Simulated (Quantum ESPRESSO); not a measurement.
# Bands by layer and vacuum level of the (100) face of bcc Rb (6-atom slab), part 2 of 5

Aim: the bands that angle-resolved photoemission would see on the (100) face of bcc Rb (6-atom slab), and the vacuum level.

Quantum ESPRESSO 7.5; DFT, PBEsol, plane waves, ultrasoft GBRV pseudopotentials, scalar-relativistic.

So far: Set-up; Relaxation.

## Step 3: Self-consistent run

The self-consistent run comes first.

The input, scf.in:

```
&control
  calculation = 'scf'
  prefix = 'pes'
  outdir = './tmp'
  pseudo_dir = './pp'
  tprnfor = .true.
/
&system
  ibrav = 0
  nat = 6
  ntyp = 1
  ecutwfc = 40.0
  ecutrho = 200.0
  occupations = 'smearing'
  nbnd = 55
  smearing = 'fd'
  degauss = 0.00367
/
&electrons
  conv_thr = 3.6e-08
  mixing_beta = 0.3
  electron_maxstep = 120
  mixing_mode = 'local-TF'
/
ATOMIC_SPECIES
Rb 85.4678 rb_pbesol_v1.uspp.F.UPF
CELL_PARAMETERS angstrom
 5.605000010 0.000000000 0.000000000
 0.000000000 5.605000010 0.000000000
 0.000000000 0.000000000 30.012499430
ATOMIC_POSITIONS crystal
Rb 1.000000000 1.000000000 0.733444420
Rb 0.500000000 0.500000000 0.640066660
Rb 1.000000000 1.000000000 0.546688900
Rb 0.500000000 0.500000000 0.453311140
Rb 1.000000000 1.000000000 0.359933380
Rb 0.500000000 0.500000000 0.266555620
K_POINTS automatic
8 8 1 0 0 0
```

On the command line:

```sh
> OMP_NUM_THREADS=1 mpirun -n 4 pw.x -nk 4 -in scf.in > scf.out
```

What it wrote:

```text
[banner, memory and clock lines left out]
Program PWSCF v.7.5 starts

          URL

     Message from routine setup:
     using ibrav=0 with symmetry is DISCOURAGED, use correct ibrav instead

     G-vector sticks info

     bravais-lattice index     =            0
     lattice parameter (alat)  =      10.5919  a.u.
     unit-cell volume          =    6362.8253 (a.u.)^3
     number of atoms/cell      =            6
     number of atomic types    =            1
     number of electrons       =        54.00
     number of Kohn-Sham states=           55
     kinetic-energy cutoff     =      40.0000  Ry
     charge density cutoff     =     200.0000  Ry
     scf convergence threshold =      3.6E-08
     mixing beta               =       0.3000
     number of iterations used =            8  local-TF  mixing
     Exchange-correlation= SLA  PW   PSX  PSC
                           (   1   4  10   8   0   0   0)

     celldm(1)=  10.591915  celldm(2)=   0.000000  celldm(3)=   0.000000
     celldm(4)=   0.000000  celldm(5)=   0.000000  celldm(6)=   0.000000

     crystal axes: (cart. coord. in units of alat)
               a(1) = (   1.000000   0.000000   0.000000 )
               a(2) = (   0.000000   1.000000   0.000000 )
               a(3) = (   0.000000   0.000000   5.354594 )

     reciprocal axes: (cart. coord. in units 2 pi/alat)
               b(1) = (  1.000000  0.000000  0.000000 )
               b(2) = (  0.000000  1.000000  0.000000 )
               b(3) = (  0.000000  0.000000  0.186756 )

     PseudoPot. # 1 for Rb read from file:
     ./pp/rb_pbesol_v1.uspp.F.UPF
     Pseudo is Ultrasoft + core correction, Zval =  9.0
     Generated by new atomic code, or converted to UPF format
     Using radial grid of  881 points,  6 beta functions with:
                l(1) =   0
                l(2) =   0
                l(3) =   1
                l(4) =   1
                l(5) =   2
                l(6) =   2
     Q(r) pseudized with  8 coefficients,  rinner =    1.900   1.900   1.900
                                                       1.900   1.900

     atomic species   valence    mass     pseudopotential
     Rb                9.00    85.46780     Rb( 1.00)

     16 Sym. Ops., with inversion, found ( 8 have fractional translation)

   Cartesian axes

     site n.     atom                  positions (alat units)
         1        Rb     tau(   1) = (   1.0000000   1.0000000   3.9272971  )
         2        Rb     tau(   2) = (   0.5000000   0.5000000   3.4272971  )
         3        Rb     tau(   3) = (   1.0000000   1.0000000   2.9272971  )
         4        Rb     tau(   4) = (   0.5000000   0.5000000   2.4272971  )
         5        Rb     tau(   5) = (   1.0000000   1.0000000   1.9272971  )
         6        Rb     tau(   6) = (   0.5000000   0.5000000   1.4272971  )

     number of k points=    15  Fermi-Dirac smearing, width (Ry)=  0.0037
                       cart. coord. in units 2pi/alat
        k(    1) = (   0.0000000   0.0000000   0.0000000), wk =   0.0312500
        k(    2) = (   0.0000000   0.1250000   0.0000000), wk =   0.1250000
        k(    3) = (   0.0000000   0.2500000   0.0000000), wk =   0.1250000
        k(    4) = (   0.0000000   0.3750000   0.0000000), wk =   0.1250000
        k(    5) = (   0.0000000  -0.5000000   0.0000000), wk =   0.0625000
        k(    6) = (   0.1250000   0.1250000   0.0000000), wk =   0.1250000
        k(    7) = (   0.1250000   0.2500000   0.0000000), wk =   0.2500000
        k(    8) = (   0.1250000   0.3750000   0.0000000), wk =   0.2500000
        k(    9) = (   0.1250000  -0.5000000   0.0000000), wk =   0.1250000
        k(   10) = (   0.2500000   0.2500000   0.0000000), wk =   0.1250000
        k(   11) = (   0.2500000   0.3750000   0.0000000), wk =   0.2500000
        k(   12) = (   0.2500000  -0.5000000   0.0000000), wk =   0.1250000
        k(   13) = (   0.3750000   0.3750000   0.0000000), wk =   0.1250000
        k(   14) = (   0.3750000  -0.5000000   0.0000000), wk =   0.1250000
        k(   15) = (  -0.5000000  -0.5000000   0.0000000), wk =   0.0312500

     Dense  grid:   304043 G-vectors     FFT dimensions: (  48,  48, 256)

     Smooth grid:   217493 G-vectors     FFT dimensions: (  48,  48, 240)

     Initial potential from superposition of free atoms

     starting charge      50.9655, renormalised to      54.0000

     negative rho (up, down):  4.205E-01 0.000E+00
     Starting wfcs are   60 randomized atomic wfcs

     per-process dynamical memory:   272.3 Mb

     Self-consistent Calculation

     iteration #  1     ecut=    40.00 Ry     beta= 0.30
     Davidson diagonalization with overlap
     ethr =  1.00E-02,  avg # of iterations =  8.1

     negative rho (up, down):  4.035E-01 0.000E+00

     total energy              =    -318.99884310 Ry
     estimated scf accuracy    <       0.91389341 Ry

     iteration #  2     ecut=    40.00 Ry     beta= 0.30
     Davidson diagonalization with overlap
     ethr =  1.69E-03,  avg # of iterations =  1.6

     negative rho (up, down):  3.502E-01 0.000E+00

     total energy              =    -318.51562017 Ry
     estimated scf accuracy    <       0.66432187 Ry

     iteration #  3     ecut=    40.00 Ry     beta= 0.30
     Davidson diagonalization with overlap
     ethr =  1.23E-03,  avg # of iterations =  2.2

     negative rho (up, down):  3.571E-01 0.000E+00

     total energy              =    -318.71071098 Ry
     estimated scf accuracy    <       0.08144565 Ry

     iteration #  4     ecut=    40.00 Ry     beta= 0.30
     Davidson diagonalization with overlap
     ethr =  1.51E-04,  avg # of iterations =  7.3

     negative rho (up, down):  4.048E-01 0.000E+00

     total energy              =    -318.68997025 Ry
     estimated scf accuracy    <       0.05984224 Ry

     iteration #  5     ecut=    40.00 Ry     beta= 0.30
     Davidson diagonalization with overlap
     ethr =  1.11E-04,  avg # of iterations =  2.0

     negative rho (up, down):  4.240E-01 0.000E+00

     total energy              =    -318.69781062 Ry
     estimated scf accuracy    <       0.00567637 Ry

     iteration #  6     ecut=    40.00 Ry     beta= 0.30
     Davidson diagonalization with overlap
     ethr =  1.05E-05,  avg # of iterations =  8.0

     negative rho (up, down):  4.225E-01 0.000E+00

     total energy              =    -318.69766344 Ry
     estimated scf accuracy    <       0.00304715 Ry

     iteration #  7     ecut=    40.00 Ry     beta= 0.30
     Davidson diagonalization with overlap
     ethr =  5.64E-06,  avg # of iterations =  2.2

     negative rho (up, down):  4.144E-01 0.000E+00

[...]
negative rho (up, down):  3.971E-01 0.000E+00

     total energy              =    -318.69620589 Ry
     estimated scf accuracy    <       0.00007267 Ry

     iteration # 12     ecut=    40.00 Ry     beta= 0.30
     Davidson diagonalization with overlap
     ethr =  1.29E-07,  avg # of iterations =  3.9

     negative rho (up, down):  3.963E-01 0.000E+00

     total energy              =    -318.69624612 Ry
     estimated scf accuracy    <       0.00002296 Ry

     iteration # 13     ecut=    40.00 Ry     beta= 0.30
     Davidson diagonalization with overlap
     ethr =  4.25E-08,  avg # of iterations =  3.1

     negative rho (up, down):  3.959E-01 0.000E+00

     total energy              =    -318.69625534 Ry
     estimated scf accuracy    <       0.00001352 Ry

     iteration # 14     ecut=    40.00 Ry     beta= 0.30
     Davidson diagonalization with overlap
     c_bands:  1 eigenvalues not converged
     ethr =  2.50E-08,  avg # of iterations =  5.7

     negative rho (up, down):  3.959E-01 0.000E+00

     total energy              =    -318.69624991 Ry
     estimated scf accuracy    <       0.00000669 Ry

     iteration # 15     ecut=    40.00 Ry     beta= 0.30
     Davidson diagonalization with overlap
     ethr =  1.24E-08,  avg # of iterations =  3.5

     negative rho (up, down):  3.965E-01 0.000E+00

     total energy              =    -318.69625577 Ry
     estimated scf accuracy    <       0.00000259 Ry

     iteration # 16     ecut=    40.00 Ry     beta= 0.30
     Davidson diagonalization with overlap
     ethr =  4.80E-09,  avg # of iterations =  2.5

     negative rho (up, down):  3.965E-01 0.000E+00

     total energy              =    -318.69625622 Ry
     estimated scf accuracy    <       0.00000047 Ry

     iteration # 17     ecut=    40.00 Ry     beta= 0.30
     Davidson diagonalization with overlap
     ethr =  8.76E-10,  avg # of iterations =  1.9

     negative rho (up, down):  3.964E-01 0.000E+00

     total energy              =    -318.69625662 Ry
     estimated scf accuracy    <       0.00000005 Ry

     iteration # 18     ecut=    40.00 Ry     beta= 0.30
     Davidson diagonalization with overlap
     ethr =  9.79E-11,  avg # of iterations =  2.6

     negative rho (up, down):  3.964E-01 0.000E+00

     total energy              =    -318.69625671 Ry
     estimated scf accuracy    <       0.00000004 Ry

     iteration # 19     ecut=    40.00 Ry     beta= 0.30
     Davidson diagonalization with overlap
     ethr =  7.94E-11,  avg # of iterations =  1.9

     negative rho (up, down):  3.963E-01 0.000E+00

     End of self-consistent calculation

          k = 0.0000 0.0000 0.0000 ( 27175 PWs)   bands (ev):

   -28.8933 -28.8933 -28.6039 -28.5995 -28.5795 -28.5795 -12.9932 -12.9932
   -12.9604 -12.9604 -12.9604 -12.9604 -12.7188 -12.7123 -12.7123 -12.6989
   -12.6831 -12.6831 -12.6696 -12.6543 -12.6543 -12.6510 -12.6449 -12.6449
    -1.6608  -1.3162  -0.7825  -0.1198   0.5461   1.1345   1.5713   1.6992
     1.8029   1.8334   2.2699   2.6009   2.8890   3.2943   3.3496   3.3496
     3.3564   3.3564   3.4757   3.4757   3.5080   3.5430   3.5430   3.6400
     3.8026   3.8026   3.9588   4.0244   4.2391   4.3327   4.3574

          k = 0.0000 0.1250 0.0000 ( 27177 PWs)   bands (ev):

   -28.8933 -28.8932 -28.6037 -28.5996 -28.5795 -28.5795 -12.9931 -12.9931
   -12.9629 -12.9629 -12.9600 -12.9600 -12.7203 -12.7191 -12.7099 -12.6950
   -12.6887 -12.6823 -12.6641 -12.6595 -12.6551 -12.6475 -12.6471 -12.6469
    -1.5669  -1.2262  -0.6988  -0.0434   0.6158   1.1941   1.4716   1.7044
     1.7712   1.8500   2.1034   2.6111   2.6596   3.0719   3.0982   3.1644
     3.2678   3.2688   3.4116   3.4176   3.4502   3.5391   3.6415   3.7012
     3.7178   3.8402   3.8971   4.1247   4.1258   4.2061   4.3632

          k = 0.0000 0.2500 0.0000 ( 27171 PWs)   bands (ev):

   -28.8932 -28.8931 -28.6030 -28.5999 -28.5795 -28.5795 -12.9930 -12.9930
   -12.9690 -12.9690 -12.9592 -12.9591 -12.7290 -12.7263 -12.7031 -12.6944
   -12.6934 -12.6805 -12.6616 -12.6613 -12.6571 -12.6524 -12.6499 -12.6456
    -1.2915  -0.9628  -0.4553   0.1742   0.8089   1.0204   1.2729   1.3863
[...]
3.6573   3.8689   3.8977   4.1757   4.2183   4.3073   4.4358

          k = 0.0000 0.3750 0.0000 ( 27234 PWs)   bands (ev):

[...]
3.5668   3.7955   4.0517   4.2627   4.2921   4.3625   4.4009

          k = 0.0000-0.5000 0.0000 ( 27202 PWs)   bands (ev):

[...]
3.7763   3.7763   4.0779   4.0779   4.3490   4.3490   4.8273

          k = 0.1250 0.1250 0.0000 ( 27197 PWs)   bands (ev):

[...]
3.8388   3.8474   3.9845   4.0557   4.2775   4.2910   4.3485

          k = 0.1250 0.2500 0.0000 ( 27211 PWs)   bands (ev):

[...]
3.8514   4.0435   4.0756   4.1944   4.3558   4.4784   4.5112

          k = 0.1250 0.3750 0.0000 ( 27193 PWs)   bands (ev):

[...]
3.9395   3.9821   4.1833   4.3369   4.3437   4.3675   4.4968

          k = 0.1250-0.5000 0.0000 ( 27156 PWs)   bands (ev):

[...]
3.9698   3.9698   4.2339   4.2340   4.3755   4.3755   4.7706

          k = 0.2500 0.2500 0.0000 ( 27201 PWs)   bands (ev):

[...]
3.9247   4.1054   4.5467   4.5884   4.6267   4.6328   4.6868

          k = 0.2500 0.3750 0.0000 ( 27198 PWs)   bands (ev):

[...]
4.1262   4.1704   4.2914   4.3988   4.4635   4.4828   4.6626

          k = 0.2500-0.5000 0.0000 ( 27202 PWs)   bands (ev):

[...]
3.9538   3.9538   4.2361   4.2363   4.3937   4.3944   4.5766

          k = 0.3750 0.3750 0.0000 ( 27147 PWs)   bands (ev):

[...]
3.8437   3.9996   4.1869   4.2670   4.3560   4.5608   4.6334

          k = 0.3750-0.5000 0.0000 ( 27132 PWs)   bands (ev):

[...]
1.5118   1.5118   1.6070   1.6070   1.8844   1.8844   2.1720   2.1720
     2.4823   2.4823   2.7439   2.7439   3.0355   3.0355   3.6394   3.6395
     4.0167   4.0168   4.0340   4.0341   4.2955   4.2955   4.6629

          k =-0.5000-0.5000 0.0000 ( 27104 PWs)   bands (ev):

   -28.8928 -28.8928 -28.6009 -28.6009 -28.5792 -28.5792 -12.9892 -12.9892
   -12.9760 -12.9760 -12.9759 -12.9759 -12.7395 -12.7395 -12.7016 -12.7016
   -12.6922 -12.6922 -12.6717 -12.6717 -12.6645 -12.6645 -12.6484 -12.6484
     0.5974   0.5974   0.9647   0.9647   1.0851   1.0851   1.2221   1.2221
     1.4450   1.4450   1.4720   1.4720   1.8497   1.8497   2.2733   2.2733
     2.5895   2.5895   2.6098   2.6098   2.7832   2.7832   3.3652   3.3652
     3.9311   3.9311   4.3115   4.3115   4.5232   4.5232   4.5803

     the Fermi energy is     0.2627 ev

!    total energy              =    -318.69625686 Ry
     estimated scf accuracy    <          1.0E-08 Ry
     smearing contrib. (-TS)   =      -0.00339821 Ry
     internal energy E=F+TS    =    -318.69285864 Ry

     The total energy is F=E-TS. E is the sum of the following terms:
     one-electron contribution =    -772.38240049 Ry
     hartree contribution      =     387.01450061 Ry
     xc contribution           =     -77.30533919 Ry
     ewald contribution        =     143.98038043 Ry

     convergence has been achieved in  19 iterations

     negative rho (up, down):  3.963E-01 0.000E+00

     Forces acting on atoms (cartesian axes, Ry/au):

     atom    1 type  1   force =     0.00000000    0.00000000    0.00015858
     atom    2 type  1   force =     0.00000000    0.00000000   -0.00039139
     atom    3 type  1   force =     0.00000000    0.00000000    0.00041220
     atom    4 type  1   force =     0.00000000    0.00000000   -0.00041220
     atom    5 type  1   force =     0.00000000    0.00000000    0.00039139
     atom    6 type  1   force =     0.00000000    0.00000000   -0.00015858

     Total force =     0.000835     Total SCF correction =     0.000076

     XML data file, charge density, pseudopotentials, collected wavefunctions

                                        0.00s GPU  (     448 calls)
```

The job ended after 4 min (4 MPI ranks of Arm Neoverse V2, shared host; 16 min of CPU time).

This step gave:

- free energy: -4336.0835 eV
- Fermi energy: 0.2627 eV

## Step 4: Planar potential and vacuum level

pp.x writes the bare plus Hartree potential and average.x takes its planar mean, whose flat part in the vacuum is the vacuum level.

The input, pp.in:

```
&inputpp
  prefix = 'pes'
  outdir = './tmp'
  filplot = 'v.dat'
  plot_num = 11
/
```

The input, average.in:

```
1
v.dat
1.0
400
3
3.779
```

On the command line:

```sh
> OMP_NUM_THREADS=1 pp.x -in pp.in > pp.out
> OMP_NUM_THREADS=1 average.x < average.in > average.out
```

What it wrote:

```text
[banner, memory and clock lines left out]
Program POST-PROC v.7.5 starts

          URL

     ./tmp/pes.save/

     IMPORTANT: XC functional enforced from input :
     Exchange-correlation= PBESOL
                           (   1   4  10   8   0   0   0)
     Any further DFT definition will be discarded
     Please, verify this is what you really want

     G-vector sticks info

     negative rho (up, down):  3.963E-01 0.000E+00

     Calling punch_plot, plot_num =  11
     Writing data to file  v.dat
     Message from routine chdens:
     namelist plot not found or invalid, exiting
```

Wall time 2.6 s (1 MPI rank).

This step gave:

```yaml
work_function_upper_face: 2.155 eV
work_function_lower_face: 2.155 eV
```

The planar mean, electrostatic potential oscillates, so the rows of the table below give means over windows of 2.78 Å about each position, cut where the curve ends. Its maxima inside the range that stand out by 2 % of the span (Å: eV): 9.5: 0.965, 12.2: 0.954, 15.0: 0.946, 17.8: 0.954, 20.6: 0.965. Its minima: 8.0: -5.43, 10.8: -5.28, 13.6: -5.30, 16.4: -5.30, 19.2: -5.28, 22.0: -5.43.

From the Fermi level. The planar mean, electrostatic potential by z; means over each step:

z (Å), planar mean, electrostatic potential (eV) and a bar from the least value:
```
     1.39       2.15 ##############################
     4.17       2.11 ##############################
     6.95      -0.67 ######
     9.73      -1.42 
    12.51      -1.42 
    15.29      -1.42 
    18.07      -1.41 
    20.85      -1.45 
    23.63       0.76 ##################
    26.41       2.14 ##############################
    29.19       2.15 ##############################
```

[end of part 2 of 5]

[Logs are printed without paths, hosts, clocks, repeated set-up lines and the standing remarks that a program may print on its own settings, such as how far it seeks lower states.]

[Hosts, paths, dates, database ids (printed as entryN), source tags and the programs' standing remarks are cut or masked in the printed files.]

[Maps of the electrostatic potential energy from the unnamed code leave out the sawtooth potential of an applied field or a dipole correction, so their vacuum need not be flat; work functions include it.]
